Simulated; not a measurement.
# Bands by layer and vacuum level of monolayer H-MoTe2, part 3 of 4

Wanted: the bands by layer, the work function or ionisation potential, and valence spectra of monolayer H-MoTe2.

Measurements to set the runs against:
- Band energy, valence band maximum at K minus valence band top at Gamma: 0.615 eV (ARPES (He I, 21.2 eV); pristine exfoliated monolayer, measured at 30-40 K). “Direct Measurement of the Electronic Structure and band gap nature of atomic-layer-thick 2H-MoTe2”, 2020, arxiv:2001.05894.
- Spin–orbit splitting, valence band spin splitting at K: 212 meV (ARPES, Gaussian fit of EDC; pristine exfoliated monolayer, measured at 30-40 K). “Direct Measurement of the Electronic Structure and band gap nature of atomic-layer-thick 2H-MoTe2”, 2020, arxiv:2001.05894.

DFT, PBE, plane-wave PAW, default files, scalar-relativistic (the session's first sound run).

So far, gap on the k-mesh (eV): step 2 (the crystal that the slab is cut from) 0.760.

### Step 4. Layer-resolved bands, DOS and potential (continued)

Shapes are the site's partial DOS without matrix elements, which overweights lines from ligand s bands. The intensity, Mo L-beta2 by emission energy less the core level's binding energy, zero at the valence-band maximum; read off at these points:

emission energy less the core level's binding energy (eV), intensity, Mo L-beta2 (% of the unpolarised maximum) and a bar:
```
   -14.00        2.1 
   -13.50        2.5 
   -13.00        3.1 
   -12.50        4.1 #
   -12.00        5.5 #
   -11.50        7.5 ##
   -11.00        9.7 ##
   -10.50       10.7 ###
   -10.00        9.7 ##
    -9.50        7.9 ##
    -9.00        6.8 #
    -8.50        6.4 #
    -8.00        6.7 #
    -7.50        7.7 ##
    -7.00        9.3 ##
    -6.50       12.0 ###
    -6.00       16.5 ####
    -5.50       23.7 #######
    -5.00       33.7 ##########
    -4.50       44.1 #############
    -4.00       52.7 ################
    -3.50       62.2 ##################
    -3.00       73.1 ######################
    -2.50       83.4 #########################
    -2.00       92.3 ############################
    -1.50       98.7 ##############################
    -1.20      100.0 ##############################
    -1.00       99.1 ##############################
    -0.50       88.4 ##########################
     0.00       65.8 ####################
     0.50       42.4 ############
     1.00       26.9 ########
```

Window up to 6.0 eV. Shell moments, by row:

```tsv
element	shell	occupied states an atom	centre of occupied part (eV)	rms width of occupied part (eV)	centre up to the window's top (eV)	rms width up to the window's top (eV)
Te	5s	1.799	-10.12	2.524	-9.278	4.067
Te	5p	4.031	-2.844	1.854	-1.194	3.028
Mo	5s	0.5595	-7.845	4.184	-1.514	6.904
Mo	5p*	0.261	-3.029	2.891	4.393	2.504
Mo	4d	5.513	-2.446	2.365	-0.4002	2.992
```

The spectra weight each projected shell by its atomic cross section (Dirac–Hartree–Slater) and angular factor, for linear light with the analyser at 54.7° from the polarisation. Broadening, on top of any smearing of the DOS itself: a Gaussian of 0.6 eV and a Lorentzian of 0.1 eV plus 0.03 times the binding energy (full widths), Fermi edge at 300 K. Each atom is damped by exp[−depth/(λ cos θ)], θ = 45° from the normal, λ from the universal curve. Curves are cut 10 eV under the photon energy, above any shell that the free atom's threshold puts out of reach, or at the lower edge of the window: 11.2 eV at 21.2 eV, 14.4 eV at 60 eV, 14.4 eV at 150 eV, 14.4 eV at 1486.7 eV and 14.4 eV at 9251.7 eV. A star in tables and legends marks shells that hold the states left over by the projection (1.1 % of the filled ones), a stand-in for orbitals that the files don't project on. Dipole terms alone, which is rough above 3 keV; no background, satellites or final-state effects.

Share of each shell in the spectrum's area (%), by photon energy:

```tsv
shell	21.2 eV	60 eV	150 eV	1486.7 eV	9251.7 eV
Te 5s	0.2	12.5	21.5	23.6	49.6
Te 5p	29.2	22.9	23.6	39.3	44.0
Mo 5s	0.0	0.6	1.0	0.9	1.7
Mo 4d	70.4	63.0	53.7	35.8	4.5
```

Regions along c: top from 10.7 to 15.1 Å, middle from 8.4 to 10.2 Å.

States with weight above 0.08 nearest the zero at K of the zone, within the window kept, -5.5 to 4.3 eV (levels that the program groups as degenerate share a row):

```tsv
E (eV)	weight, total	weight, top	weight, middle
-4.41	1.00	0.31	0.15
-3.84	1.00	0.29	0.24
-3.00	1.00	0.39	0.06
-2.93	1.00	0.23	0.47
-1.78	1.00	0.24	0.39
0.00	1.00	0.08	0.80
1.16	1.00	0.03	0.83
1.84	1.00	0.22	0.51
2.58	1.00	0.10	0.72
4.12	1.00	0.14	0.57
```

States with weight above 0.08 nearest the zero at Γ of the zone, within the window kept, -5.5 to 4.3 eV (levels that the program groups as degenerate share a row):

```tsv
E (eV)	weight, total	weight, top	weight, middle
-5.02	1.00	0.22	0.50
-1.82	1.00	0.32	0.18
-1.62	2.00	0.14	1.53
-0.84	2.00	0.19	1.26
-0.54	1.00	0.15	0.50
3.15	2.00	0.62	0.47
3.43	2.00	0.66	0.49
4.12	1.00	0.31	0.06
```

States with weight above 0.08 nearest the zero at M of the zone, within the window kept, -5.5 to 4.3 eV (levels that the program groups as degenerate share a row):

```tsv
E (eV)	weight, total	weight, top	weight, middle
-3.34	1.00	0.20	0.53
-2.27	1.00	0.17	0.47
-1.69	1.00	0.28	0.33
-0.77	1.00	0.14	0.59
-0.25	1.00	0.30	0.23
1.47	1.00	0.05	0.86
1.78	1.00	0.08	0.76
3.31	1.00	0.20	0.46
3.70	1.00	0.28	0.40
3.99	1.00	0.23	0.43
```

The largest force component on a free atom is 0.131 eV/Å. The relaxation held a dispersion term that this run leaves out, so the two needn't agree; the term doesn't enter the levels.

### Step 5. With spin–orbit coupling

This step: DFT, PBE, plane-wave PAW, default files, with spin-orbit coupling.

Spin–orbit coupling splits and shifts levels of heavy atoms, so the bands are solved again with spinors.

Input file input.yaml:

```yaml
crystal:
  lattice:
    - [3.5182000002, 0.0, 0.0]
    - [-1.7591000001, 3.0468505758, 0.0]
    - [0.0, 0.0, 18.6051888]
  atoms:
    - { symbol: Te, position: [0.6666666667, 0.3333333333, 0.5973985551] }
    - { symbol: Mo, position: [0.3333333333, 0.6666666667, 0.5] }
    - { symbol: Te, position: [0.6666666667, 0.3333333333, 0.4026014449] }
kpoints:
  mp_grid: { grid: [12, 12, 1] }
  band_path:
    path:
      - [0.3333333333333, 0.3333333333333, 0.0]
      - [0.0, 0.0, 0.0]
      - [0.5, 0.0, 0.0]
      - [0.3333333333333, 0.3333333333333, 0.0]
    npoints: 20
scf:
  occupations: { method: fermi_dirac, width: 0.02 }
  n_extra_bands: 16
hamiltonian:
  xc: pbe
  pseudopotentials: { kind: paw_fr }
output:
  forces: true
  write_potential: true
  volumetric_format: []
  fatbands: true
magnetization:
  noncollinear: true
  spin_orbit: true
```

Started as:

```console
$ dft run input.yaml --threads 2 --pin off --max-ram 4096MiB --backend cpu --events-out ev --progress --plain --runs-dir out
```

Numbers of over 12 decimals in the logs are rounded to 6 here.

What it wrote:

```text
[...]
non-collinear run that drives no moment, with spin-orbit: no starting moment large enough to seed its density (crystal.atoms[].spin), no starting occupations that ask for one, no magnetisation constraint and no magnetic field, so the semilocal B_xc is pinned to zero
Crystal: 3 atoms, lattice volume = 199.437 Å³
Basis set: ecut = 420 eV, 3873 PW (Γ), exchange–correlation on 48×48×250 points (8 copies of the dense FFT grid, shifted against one another)
Bands: 62, of which v1, the nominal top of the filled ones, is band 46 counted from 1 (45 counted from 0)
Symmetry: 12 space group operations + 12 with time reversal
[...]
k-points: 19 of 144 (time reversal used)
Projection manifold: j_resolved (fully-relativistic pseudo-atomic orbitals)
[...]
SCF iter   1: F=—  HF=-18923.970154 eV  |F-HF|=—  |Δ(HF+E_count)|=         —  Δρ=3.02e-2  dr2=2.48e0  dr2_m=0.00e0 (ungated)  ethr=3.10e-3  |M|=0.00e0 ∫|m|=0.00e0 μB  |m|>n=0.0e0 m-floor=0.0e0 τ_xc=0.0e0  β_m=0.30  ⟨swp⟩=10.6  Hψ=6908  notcnv=0  defer=37
[...]
spin=Noncollinear: Resta preconditioning applied to the charge; magnetization (m_x, m_y, m_z) channels mix plain (no charge-response kernel on spin).
SCF iter   2: F=—  HF=-18923.499531 eV  |F-HF|=—  |Δ(HF+E_count)|=   4.71e-1  Δρ=1.35e-2  dr2=8.68e-1  dr2_m=0.00e0 (ungated)  ethr=3.10e-3  |M|=0.00e0 ∫|m|=0.00e0 μB  |m|>n=0.0e0 m-floor=0.0e0 τ_xc=0.0e0  β_m=0.35  ⟨swp⟩=2.3  Hψ=1754  notcnv=0  defer=160
[...]
SCF iter   9: F=-18923.311095 eV  HF=-18923.311095 eV  |F-HF|=7.82e-10  |Δ(HF+E_count)|=   5.95e-8  Δρ=1.34e-6  dr2=3.99e-9  dr2_m=0.00e0 (ungated)  ethr=2.17e-10  |M|=0.00e0 ∫|m|=0.00e0 μB  |m|>n=0.0e0 m-floor=0.0e0 τ_xc=0.0e0  ⟨swp⟩=21.2  Hψ=10416  notcnv=0
SCF 1 converged in 9 iterations: F = -18923.311095 eV  dr2 = 3.99e-9
[...]
SCF converged after 9 iterations
Magnetization: |M| = 0.0000 μB,  M = (+0.0000, +0.0000, +0.0000) μB
Absolute magnetization: 0.0000 μB (∫|m|)
  site 0: m = (+0.0000, +0.0000, +0.0000) μB, |m| = 0.0000 μB  (R = 1.12 Å)
  site 1: m = (+0.0000, +0.0000, +0.0000) μB, |m| = 0.0000 μB  (R = 1.12 Å)
  site 2: m = (+0.0000, +0.0000, +0.0000) μB, |m| = 0.0000 μB  (R = 1.12 Å)
Free energy (F): -18923.311095 eV
[...]
Internal energy: -18923.311095 eV  (E = F + TS)
E sigma→0 (E₀):  -18923.311095 eV
Fermi energy:    2.243173 eV
[...]
--- Forces (eV/Å), atoms counted from 1 ---
  atom   1  Te    -0.00000000     0.00000000     0.14305776
  atom   2  Mo    -0.00000000    -0.00000000     0.00000000
  atom   3  Te     0.00000000     0.00000000    -0.14305776
  max |Σ_I F_I| component: 1.85e-17 eV/Å
--- Band table (eV; the first three rows and the last of 19) ---
  k-point 0: bands = [... 42 lower, 0.8984, 0.8984, 1.1335, 1.1335, 4.4263, 4.4263, 4.7328, 4.7328, ... 12 higher]
  k-point 1: bands = [... 42 lower, 0.8865, 0.8865, 1.1316, 1.1316, 4.2253, 4.2253, 4.3480, 4.3480, ... 12 higher]
  k-point 2: bands = [... 42 lower, 0.7937, 0.7937, 1.0598, 1.0598, 3.5654, 3.5654, 3.8136, 3.8136, ... 12 higher]
  k-point 18: bands = [... 42 lower, -0.1747, -0.1465, 1.5171, 1.7348, 2.7547, 2.7912, 3.4321, 3.4997, ... 12 higher]
```

The job ended after 2.1 min (2 threads of Arm Neoverse V2, shared host; peak memory 1.1 GiB; 4.3 min of CPU time).

This step gave:

| Quantity | Value |
| --- | --- |
| free energy | -18923.3111 eV |
| Fermi energy | 2.243 eV |
| gap on the k-mesh | 1.020 eV |
| gap on the path | 1.020 eV |
| least direct gap on the path | 1.020 eV |
| valence top on path | 0 eV |
| ionisation potential, upper face | 4.711 eV |
| upper vacuum level less the lowest empty level (Kohn–Sham affinity) | 3.691 eV |
| ionisation potential, lower face | 4.711 eV |

The electronic bands at the labelled points (eV, zero at the valence-band maximum; v1 is the highest filled band, c1 the lowest empty one):

```tsv
point	v4	v3	v2	v1	c1	c2	c3	c4
K	-1.91	-1.88	-0.22	0.00	1.02	1.06	1.70	1.76
halfway	-1.18	-0.83	-0.67	-0.59	1.14	1.22	1.70	1.79
Γ	-0.84	-0.84	-0.60	-0.60	2.69	2.69	3.00	3.00
halfway	-1.03	-1.03	-0.89	-0.89	1.38	1.38	2.04	2.04
M	-0.88	-0.88	-0.34	-0.34	1.34	1.34	1.67	1.67
halfway	-1.74	-1.73	-0.39	-0.20	1.32	1.32	1.88	1.99
K	-1.91	-1.88	-0.22	0.00	1.02	1.06	1.70	1.76
```

The two runs compared:

```tsv
quantity	this run	base run	difference
ionisation potential, upper face (eV)	4.7106	4.8419	-0.131
upper vacuum level less the lowest empty level (Kohn–Sham affinity) (eV)	3.6907	3.687	0.00370
gap on the k-mesh (eV)	1.0199	1.1549	-0.135
```

One result that differs is the gap on the k-mesh, 1.02 eV against 1.15 eV.

### Step 6. With LDA

This step: DFT, LDA, plane-wave PAW, default files, scalar-relativistic.

The run is repeated with LDA on the same cell, to see how much the levels hang on the functional.

Input file input.yaml:

```yaml
crystal:
  lattice:
    - [3.5182000002, 0.0, 0.0]
    - [-1.7591000001, 3.0468505758, 0.0]
    - [0.0, 0.0, 18.6051888]
  atoms:
    - { symbol: Te, position: [0.6666666667, 0.3333333333, 0.5973985551] }
    - { symbol: Mo, position: [0.3333333333, 0.6666666667, 0.5] }
    - { symbol: Te, position: [0.6666666667, 0.3333333333, 0.4026014449] }
kpoints:
  mp_grid: { grid: [12, 12, 1] }
scf:
  occupations: { method: fermi_dirac, width: 0.02 }
  n_extra_bands: 8
hamiltonian:
  xc: lda
  pseudopotentials: { kind: paw }
output:
  forces: true
  write_potential: true
  volumetric_format: []
  eigenstates:
    kpoints:
      - [0.33333333, 0.33333333, 0.0]
      - [0.31666667, 0.31666667, 0.0]
      - [0.3, 0.3, 0.0]
      - [0.28333333, 0.28333333, 0.0]
      - [0.26666667, 0.26666667, 0.0]
      - [0.25, 0.25, 0.0]
      # [... 40 more points ...]
      - [0.36666667, 0.26666667, 0.0]
      - [0.35, 0.3, 0.0]
    e_range: [-8.0, 6.0]
    unfold:
      supercell_matrix: [[1, 0, 0], [0, 1, 0], [0, 0, 1]]
      layers:
        axis: 3
        edges: [0.18812, 0.427335, 0.451557, 0.548443, 0.572665, 0.81188]
```

What it wrote:

```text
[...]
Crystal: 3 atoms, lattice volume = 199.437 Å³
Basis set: ecut = 420 eV, 3873 PW (Γ)
Bands: 31, of which v1, the nominal top of the filled ones, is band 23 counted from 1 (22 counted from 0)
Symmetry: 12 space group operations
[...]
k-points: 19 of 144 (time reversal used)
[...]
SCF iter   1: F=—  HF=-18497.937174 eV  |F-HF|=—  |Δ(HF+E_count)|=         —  Δρ=4.60e-3  dr2=2.15e-2  ethr=1.77e-3  ⟨swp⟩=10.3  Hψ=3164  notcnv=0
[...]
SCF iter   8: F=-18497.934823 eV  HF=-18497.934823 eV  |F-HF|=7.49e-10  |Δ(HF+E_count)|=   3.95e-8  Δρ=1.08e-6  dr2=5.94e-9  ethr=2.17e-10  ⟨swp⟩=17.7  Hψ=4378  notcnv=0
SCF 1 converged in 8 iterations: F = -18497.934823 eV  dr2 = 5.94e-9
[...]
SCF converged after 8 iterations
Free energy (F): -18497.934823 eV
[...]
Internal energy: -18497.934823 eV  (E = F + TS)
E sigma→0 (E₀):  -18497.934823 eV
Fermi energy:    1.892790 eV
[...]
--- Forces (eV/Å), atoms counted from 1 ---
  atom   1  Te     0.00000000     0.00000000    -0.51187751
  atom   2  Mo     0.00000000    -0.00000000     0.00000000
  atom   3  Te    -0.00000000     0.00000000     0.51187751
  max |Σ_I F_I| component: 9.25e-18 eV/Å
--- Band table (eV; the first three rows and the last of 19) ---
  k-point 0: bands = [... 19 lower, -0.2883, 0.4907, 0.4907, 0.7952, 4.4622, 4.4622, 4.7322, 4.7322, ... 4 higher]
  k-point 1: bands = [... 19 lower, -0.2075, 0.3619, 0.5635, 0.7926, 4.0530, 4.1523, 4.5236, 4.5423, ... 4 higher]
  k-point 2: bands = [... 19 lower, 0.0211, 0.0454, 0.5043, 0.7272, 3.2763, 3.5208, 4.0425, 4.7160, ... 4 higher]
  k-point 18: bands = [... 19 lower, -1.6501, -1.5680, -0.4296, 1.3187, 2.4669, 3.1624, 3.9011, 5.4276, ... 4 higher]
```

Run time: 16 s. Hardware: 2 threads; peak memory 0.46 GiB.

This step gave:

| Quantity | Value |
| --- | --- |
| free energy | -18497.9348 eV |
| Fermi energy | 1.893 eV |
| gap on the k-mesh | 1.148 eV |
| ionisation potential, upper face | 5.116 eV |
| upper vacuum level less the lowest empty level (Kohn–Sham affinity) | 3.968 eV |
| ionisation potential, lower face | 5.116 eV |

A(k,E), total over k along the path and E. Zero: valence-band maximum.

Values in eV⁻¹, 12 rows by 16 columns, each cell a mean:
```
0.87 0.92 0.85 0.81 0.82 0.92 1.97 1.29 0.85 0.91 0.94 1.25 2.11 1.68 1.08 0.88
0.87 0.37 0.39 0.43 1.05 2.64 2.28 2.74 1.83 0.89 0.98 0.97 0.73 1.03 0.73 0.90
1.30 2.13 2.02 2.08 2.06 0.63 0.18 0.26 1.39 1.97 1.68 1.62 1.56 1.61 1.76 1.27
0.94 0.64 0.82 0.77 0.27 0.15 0.13 0.14 0.18 0.38 0.50 0.45 0.50 0.46 0.65 0.95
0.95 0.90 0.81 0.63 0.66 0.77 0.78 0.77 0.62 0.36 0.46 0.90 1.04 0.95 0.93 0.95
0.28 0.61 1.21 1.95 2.43 2.69 2.70 2.68 2.92 2.79 2.14 1.39 1.18 0.98 0.37 0.27
0.98 0.82 1.06 1.11 1.66 2.30 2.38 2.38 1.75 1.06 1.42 1.63 1.60 1.59 1.42 0.99
1.93 2.51 1.92 2.02 1.28 0.27 0.17 0.20 0.75 1.64 0.69 0.75 0.92 1.28 2.05 1.94
1.40 0.97 1.53 1.20 0.40 0.13 0.10 0.11 0.21 0.86 1.79 1.06 0.54 0.49 0.58 1.36
1.52 1.27 0.61 0.25 0.68 0.87 0.84 0.86 0.84 0.44 0.62 1.16 1.10 1.25 1.61 1.55
0.10 0.10 0.06 0.05 0.06 0.09 0.14 0.11 0.07 0.05 0.07 0.28 0.75 0.59 0.19 0.10
0.04 0.04 0.03 0.03 0.02 0.03 0.03 0.03 0.03 0.02 0.03 0.04 0.06 0.05 0.04 0.04
```
Columns: k along the path (Å⁻¹) from 0 to 2.82; rows upwards: E (eV) from -7.13 to 4.18.

Peaks of A(k,E) at the labelled points: for each region the eleven nearest the zero at most, each over 6 % of that point's highest, and the highest may be left out; weight and spread sum the levels within three half widths or 0.3 eV, so near peaks share levels. Peaks of the spectral function, the first 40 of 78 rows:

```tsv
point	weight on	E (eV)	A (1/eV)	weight near the peak	rms spread of levels (eV)
K	total	-4.45	3.6	2	0.073
K	total	-3.81	2.485	1	0
K	total	-2.93	4.097	2	0.041
K	total	-1.75	2.244	1	0
K	total	-0.01	2.216	1	0
K	total	1.15	2.301	1	0
K	total	1.83	2.336	1	0
K	total	2.57	2.275	1	0
K	total	4.11	2.254	1	0
K	top	-4.43	1.015	0.558	0.072
K	top	-3.81	0.715	0.287	0
K	top	-2.95	1.272	0.621	0.04
K	top	-1.75	0.549	0.244	0
K	top	-0.01	0.19	0.082	0
K	top	1.15	0.1	0.032	0
K	top	1.83	0.492	0.224	0
K	top	2.57	0.234	0.096	0
K	top	4.11	0.322	0.138	0
K	middle	-4.51	0.846	0.448	0.069
K	middle	-3.81	0.601	0.242	0
K	middle	-2.89	1.161	0.54	0.026
K	middle	-1.75	0.882	0.394	0
K	middle	-0.01	1.743	0.796	0
K	middle	1.15	1.858	0.828	0
K	middle	1.83	1.243	0.511	0
K	middle	2.57	1.62	0.724	0
K	middle	4.11	1.271	0.57	0
Γ	total	-4.99	2.14	1	0
Γ	total	-1.63	5.263	3	0.092
Γ	total	-0.83	4.882	3	0.144
Γ	total	-0.57	3.151	3	0.144
Γ	total	3.15	5.371	4	0.135
Γ	total	3.39	5.408	4	0.135
Γ	top	-4.99	0.465	0.218	0
Γ	top	-1.79	0.807	0.456	0.09
Γ	top	-0.83	0.51	0.35	0.151
Γ	top	-0.55	0.434	0.35	0.151
Γ	top	3.15	1.686	1.278	0.135
Γ	top	3.39	1.748	1.278	0.135
Γ	middle	-4.99	1.068	0.499	0
```

From the valence-band maximum. Planar mean, electrostatic potential against z:

z (Å), planar mean, electrostatic potential (eV) and a bar from the least value:
```
        0        5.1 ##############################
        1        5.1 ##############################
        2        5.1 ##############################
        3        5.1 ##############################
        4        5.1 ##############################
        5        5.1 ##############################
        6        4.1 ############################
        7       -2.9 ################
        8       -3.8 ##############
        9      -11.8 
       10       -5.7 ###########
       11        0.1 #####################
       12       -0.6 ####################
       13        4.8 #############################
       14        5.1 ##############################
       15        5.1 ##############################
       16        5.1 ##############################
       17        5.1 ##############################
       18        5.1 ##############################
```

Levels are drawn here with a half width of 0.15 eV, so heights of A(k,E) don't compare between steps with other widths.

Side by side:

```tsv
quantity	this run	base run	difference
ionisation potential, upper face (eV)	5.1162	4.8419	0.274
upper vacuum level less the lowest empty level (Kohn–Sham affinity) (eV)	3.968	3.687	0.281
gap on the k-mesh (eV)	1.1482	1.1549	-0.00668
```

One result that differs is the upper vacuum level less the lowest empty level (Kohn–Sham affinity), 3.97 eV against 3.69 eV.

(Part 3 of 4 ends here.)

[Logs are printed without paths, hosts, clocks, repeated set-up lines and the standing remarks that a program may print on its own settings, such as how far it seeks lower states.]

[Hosts, paths, dates, database ids (printed as entryN), source tags and the programs' standing remarks are cut or masked in the printed files.]

[Maps of the electrostatic potential energy from the program leave out the sawtooth potential of an applied field or a dipole correction, so their vacuum need not be flat; work functions include it.]
